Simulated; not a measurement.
# SiC (F-43m): Mg_Si, q = +1, part 2 of 2

Wanted: the geometry of Mg_Si at charge +1 in SiC (F-43m), and the states that it brings. We take a cell of 54 host atoms with 1 Si taken out and 1 Mg put in.

Plane-wave PAW DFT, r2SCAN; relaxation and single points of a defect supercell at fixed charge in a uniform background.

So far: Set-up; Relaxation, r2SCAN.

### Step 3. Levels and charges at this geometry

Level of this step: plane-wave PAW DFT, r2SCAN; single point of a charged defect supercell on the structure relaxed with r2SCAN; PAW set soft_1.

This run also reports how far each state near the gap is spread, and the spin density at the nuclei.

Input file qp1_M3.point/input.yaml:

```yaml
crystal:
  checkpoint: "../qp1_M3.relax.run"
  host: checkpoint
total_charge: 1
basis:
  ecutwfc: 500
  xc_grid: 2
hamiltonian:
  xc: r2scan
  pseudopotentials: { kind: paw, paw: { folder: soft_1 } }
kpoints:
  mp_grid: { grid: [2, 2, 2], shift: [0.5, 0.5, 0.5] }
magnetization:
  spin_polarized: true
  initial_magnetization: 3
  spin_locking: { lock_magnetization: hard }
scf:
  occupations: { method: fixed }
  max_iter: 80
output:
  forces: true
  eigenvalues: true
  charged_corrections:
    epsilon: 7.06
    static_epsilon: 10.43
    defect_position: [0.333333, 0.666667, 0.666667]
  eigenstates: { localisation: true }
  populations: true
  efg: {}
checkpoint:
  read: "../qp1_M3.relax.run"
  write: "../qp1_M3.point.run"
  compress: false
  write_wavefunctions: false
  write_every: 100000
```

Launch:

```console
dft run input.yaml --threads 4 --pin off --max-ram 7536MiB --backend cpu --events-out ev --progress --plain --runs-dir out
```

Numbers of over 12 decimals in the logs are rounded to 6 here.

Output:

```text
[...]
crystal.checkpoint: the structure is that of <dir>, a `relax` run, at its step 6: its result, under r2scan at a charge of 1 e; 54 atoms read, 0 with a starting moment; crystal.structure_sha256 for this input is
[...]
Crystal: 54 atoms, lattice volume = 558.142 Å³
Basis set: ecut = 500 eV, 14163 PW (Γ), exchange–correlation on 144×144×144 points (8 copies of the dense FFT grid, shifted against one another)
Bands: 166, of which v1, the nominal top of the filled ones, is band 111 counted from 1 (110 counted from 0)
Symmetry: 1 space group operations
[...]
k-points: 4 of 8 (time reversal used)
[...]
Stability of the state it starts from, as read at its close in the collinear treatment: not read, because the mixer in use, unlike msr1, does not test its closes by its own steps (another_mixer); its run was given moments
Starting moments: Σ|m| = 3 μB on 54 of 54 sites; this step starts from the density that it was given
[...]
SCF iter   1: F=—  HF=-25358.197519 eV  |F-HF|=—  |Δ(HF+E_count)|=         —  Δρ=1.08e-6 (↑1.05e-6 ↓1.08e-6)  dr2=2.16e-8  dr2_τ=1.33e-10  dr2_m=6.74e-11  M=3.000 μB ∫|m|=3.281 μB  β_m=1.20  ethr=3.09e-11  ⟨swp⟩=3.5  Hψ=3116  notcnv=0
[...]
SCF iter   2: F=-25358.197519 eV  HF=-25358.197519 eV  |F-HF|=4.63e-9  |Δ(HF+E_count)|=   3.62e-9  Δρ=7.92e-7 (↑7.81e-7 ↓7.92e-7)  dr2=1.16e-8  dr2_τ=6.92e-11  dr2_m=5.24e-12  M=3.000 μB ∫|m|=3.281 μB  ethr=9.77e-12  ⟨swp⟩=2.6  Hψ=2455  notcnv=0
SCF 1 converged in 2 iterations: F = -25358.197519 eV  dr2 = 1.16e-8
[...]
this state was not tested for a lower state beside it, because the mixer in use, unlike msr1, does not test its closes by its own steps (another_mixer; see scf.mixing.algorithm and scf.lower_state_search)
SCF converged after 2 iterations
Magnetization: 3.0000 μB (112.0000 up, 109.0000 down)
Absolute magnetization: 3.2863 μB (∫|ρ↑−ρ↓|, with the PAW one-centre terms)
[...]
Per-site moments (μB) at R_I (Å): [(-5.559287546807483e-5, 0.777417), (0.0068174, 0.775929), (-0.000172177, 0.777470), [... 51 left out ...]
Free energy (F): -25358.197519 eV
[...]
Internal energy: -25358.197519 eV  (E = F + TS)
E sigma→0 (E₀):  -25358.197519 eV
Fermi energy:    9.259878 (↑ 9.259878, ↓ 9.094142) eV
[...]
--- Forces (eV/Å), atoms counted from 1 ---
  atom   1  Si    -0.00209219     0.00007748     0.00010555
  atom   2  C      0.00046287     0.00076397     0.00093174
  [... 2 atoms left out ...]
  atom   5  Si    -0.00173494     0.00184181    -0.00024678
  [... 11 atoms left out ...]
  atom  17  Si     0.00043031     0.00207586     0.00272966
  atom  18  C      0.00092510    -0.00256287    -0.00099916
  [... 2 atoms left out ...]
  atom  21  Si     0.00140462    -0.00091894    -0.00156307
  [... 7 atoms left out ...]
  atom  29  Si     0.00172531    -0.00064212    -0.00082177
  atom  30  C      0.00113777    -0.00210466    -0.00029823
  [... 2 atoms left out ...]
  atom  33  Si     0.00258079     0.00024020    -0.00202341
  atom  34  C      0.00126797    -0.00217770    -0.00185646
  atom  35  Mg    -0.00210696     0.00384008     0.00075866
  atom  36  C      0.00072816    -0.00255236    -0.00127752
  [... 18 atoms left out ...]
  max |Σ_I F_I| component: 4.65e-3 eV/Å
--- PAW observables at the nuclei: V_zz in 10²¹ V/m², potentials from the cell's mean, atoms counted from 1 ---
  [... 8 lines on atoms farther from the defect left out ...]
  atom   5  Si V_zz =    -0.935625   η = 0.9044   by run symmetry: allowed
            electrostatic potential = -1361.513538 V   contact ρ = 12850.617621 e/Å³   contact ρ_s (e/Å³): all electrons -0.194578, valence -0.182060
  [... 22 lines on atoms farther from the defect left out ...]
  atom  17  Si V_zz =    +1.096416   η = 0.6821   by run symmetry: allowed
[...]
atom  18  C  V_zz =    +2.221402   η = 0.0564   by run symmetry: allowed
[...]
atom  21  Si V_zz =    -0.935963   η = 0.9028   by run symmetry: allowed
[...]
atom  29  Si V_zz =    +1.096202   η = 0.6819   by run symmetry: allowed
[...]
atom  30  C  V_zz =    +2.221195   η = 0.0566   by run symmetry: allowed
[...]
atom  33  Si V_zz =    +1.094755   η = 0.6849   by run symmetry: allowed
[...]
atom  34  C  V_zz =    +2.220440   η = 0.0566   by run symmetry: allowed
[...]
atom  35  Mg V_zz =    +0.084580   η = 0.0999   by run symmetry: allowed
[...]
atom  36  C  V_zz =    +2.065210   η = 0.0010   by run symmetry: allowed
[...]
--- Charged-cell corrections in eV (Makov–Payne, q = +1.000 e, ε = 7.060 of the electrons, 10.430 with the ions) ---
[...]
E_corr1          = +0.357746  (monopole, q²α_M/2εL)
  F Makov-Payne    = n/a  (the rows are of the electrons' constant alone; dft place-levels tells what screens the charge)
[...]
--- Band table (eV; the first three rows and the last of 8) ---
[...]
[... further k-points left out ...]
--- Löwdin populations: 54 sites ---
  site symbol       q [e]    m [muB]
     0     Si      2.9322    -0.0012
     1      C      4.9583     0.0111
  [... 2 atoms left out ...]
     4     Si      2.9514    -0.0234
  [... 11 atoms left out ...]
    16     Si      2.9512    -0.0226
    17      C      4.9961     0.5737
  [... 2 atoms left out ...]
    20     Si      2.9513    -0.0234
  [... 7 atoms left out ...]
    28     Si      2.9512    -0.0226
    29      C      4.9961     0.5734
  [... 2 atoms left out ...]
    32     Si      2.9512    -0.0226
    33      C      4.9962     0.5734
    34     Mg      8.4424     0.0032
    35      C      5.0033     0.5589
  [... 18 atoms left out ...]
  spilling = 0.009842 (of n_electrons = 221.000000)
```

Run time: 54 s. Hardware: 4 threads of Arm Neoverse V1, shared host; peak memory 2.8 GiB; 3.4 min of CPU time.

From eigenstates.tsv, first k-point; energies on the run's zero. The participation number counts the atoms that a state is spread over, of 54; bands count from 0.

```
spin  band  energy (eV)  occupation  participation  largest share on  share
down   103        8.512        1.00           35.6               C42   0.05
down   104        8.518        1.00           33.4               C10   0.06
down   105        8.648        1.00           35.9               C28   0.05
down   106        8.648        1.00           35.9               C12   0.05
down   107        9.094        1.00           34.1               C10   0.05
down   108        9.094        1.00           34.1               C10   0.05
down   109        9.849        0.00            6.0               C36   0.37
down   110       10.308        0.00            6.8               C34   0.26
down   111       10.308        0.00            6.8               C18   0.33
down   112       12.287        0.00           49.8               Si9   0.03
down   113       12.329        0.00           49.2               Si9   0.03
  up   106        8.533        1.00           32.5               C16   0.07
  up   107        8.751        1.00           13.4               C36   0.22
  up   108        8.855        1.00           23.6               C18   0.13
  up   109        8.855        1.00           23.6               C30   0.11
  up   110        9.260        1.00           27.3               C18   0.11
  up   111        9.260        1.00           27.4               C30   0.09
  up   112       12.226        0.00           49.8               Si9   0.03
  up   113       12.307        0.00           49.3               Si9   0.03
  up   114       12.307        0.00           49.3               Si9   0.03
  up   115       12.996        0.00           47.2              Si17   0.04
  up   116       13.053        0.00           49.3              Si31   0.03
```

Under r2SCAN at the first k-point of a 2×2×2 shifted mesh, the highest filled state is spin up, spread over 27 of 54 atoms, and the lowest empty one, 0.59 eV above it, is spin down, spread over 6 of 54 atoms.

Valence electrons by atom (Löwdin), nearest atoms first, with the excess over far atoms of the same element, which can also hold differences between inequivalent host sites (the log counts sites from 0):

```
atom  distance from the centre (Å)  electrons  excess
Mg35                          0.00      8.442       -
 C36                          2.11      5.003   0.058
 C34                          2.11      4.996   0.050
 C18                          2.11      4.996   0.050
 C30                          2.11      4.996   0.050
Si33                          3.10      2.951   0.020
Si17                          3.10      2.951   0.020
Si21                          3.10      2.951   0.020
```

The largest moments in the atoms' spheres: C18 0.31, C30 0.31, C34 0.31, C36 0.30, C54 0.09, C24 0.09 μB.

Isotropic hyperfine couplings from the contact spin densities (Fermi contact term with core polarisation, no dipolar part), the largest:

```
atom  isotope  distance from the centre (Å)  contact spin density (e/Å³)  A (MHz)
 C36      13C                          2.11                        0.503     27.9
 C18      13C                          2.11                        0.448     24.9
 C30      13C                          2.11                        0.448     24.9
 C34      13C                          2.11                        0.448     24.9
 C54      13C                          4.74                        0.176      9.8
 C32      13C                          4.74                        0.176      9.8
 C24      13C                          4.75                        0.176      9.8
 C50      13C                          4.75                        0.162      9.0
 C42      13C                          4.75                        0.162      9.0
 C20      13C                          4.75                        0.162      9.0
```

From the caveats of place-levels on the r2SCAN run of this state at a 2×2×2 shifted mesh, each cut to its opening words:

- charge +1 (3 μB): how wide its charge is, is not read beside other atoms or cores, and a band state would take no correction
- charge +1 (3 μB): its alignment with the host at atomic sites is doubtful: the mean over the far sites moves by -0.1108 eV from their farther parts to their nearer, more than [...]
- charge +1 (3 μB): flagged: stability check not made

### Step 4. Outcome

```json
{"charge": "+1", "total moment": "3.00 μB, locked in the input", "energy over the lowest state of this charge, uncorrected": "0.08 eV", "energy gained in the first finished relaxation of this state as set up": "3.66 eV, from the randomly displaced start", "largest displacement from the ideal sites": "0.22 Å", "neighbours of Mg35": "C 2.11, C 2.11, C 2.11, C 2.11, Si 3.10, Si 3.10, Si 3.10, Si 3.10, Si 3.10, Si 3.10, Si 3.10, Si 3.10, Si 3.10, Si 3.11 Å", "move of Mg35 off its site": "0.01 Å", "highest filled state at the first k-point": "spin up, spread over 27 of 54 atoms", "lowest empty state at the first k-point": "0.59 eV above it, spin down, spread over 6 of 54 atoms", "largest moment in an atom's sphere": "0.31 μB on C18; 3 others come within a tenth of that", "largest contact hyperfine coupling": "28 MHz (13C, C36)"}
```

In words: At charge +1 the cell relaxes by 3.66 eV from its start (a figure that depends in part on that start) in its first finished relaxation; after the last one (r2SCAN) atoms stand up to 0.22 Å from the ideal sites; at the first k-point the highest filled state is spread over 27 of 54 atoms and the lowest empty one lies 0.59 eV above it. place-levels (r2SCAN) holds charge +1 at 1 μB (lowest) and 3 μB (0.12 eV over the lowest), and puts (+1/0) at -0.04 eV above the valence top, with a gap of 1.71 eV. Another run of this charge, with another spin or start, lies 0.08 eV lower under r2SCAN at a 2×2×2 shifted mesh, a margin that sampling or further relaxation can turn. The energy fell by 3.665 eV from the randomly displaced start; against the sites as typed, C18 ends farthest off, by 0.22 Å, once the mean shift is taken out. Keep in mind: r2SCAN makes the gap too small and tends to spread out bound carriers.

[Logs are printed without paths, hosts, clocks, repeated set-up lines and the standing remarks that a program may print on its own settings, such as how far it seeks lower states.]

[Hosts, paths, dates, database ids (printed as entryN), source tags and the programs' standing remarks are cut or masked in the printed files.]

[A defect's name tells the site on which it was built; relaxed atoms can leave that site.]

[For some hosts the program warned that the k-mesh of the response run may be too coarse for force constants and the static dielectric constant; such warnings are not shown here.]
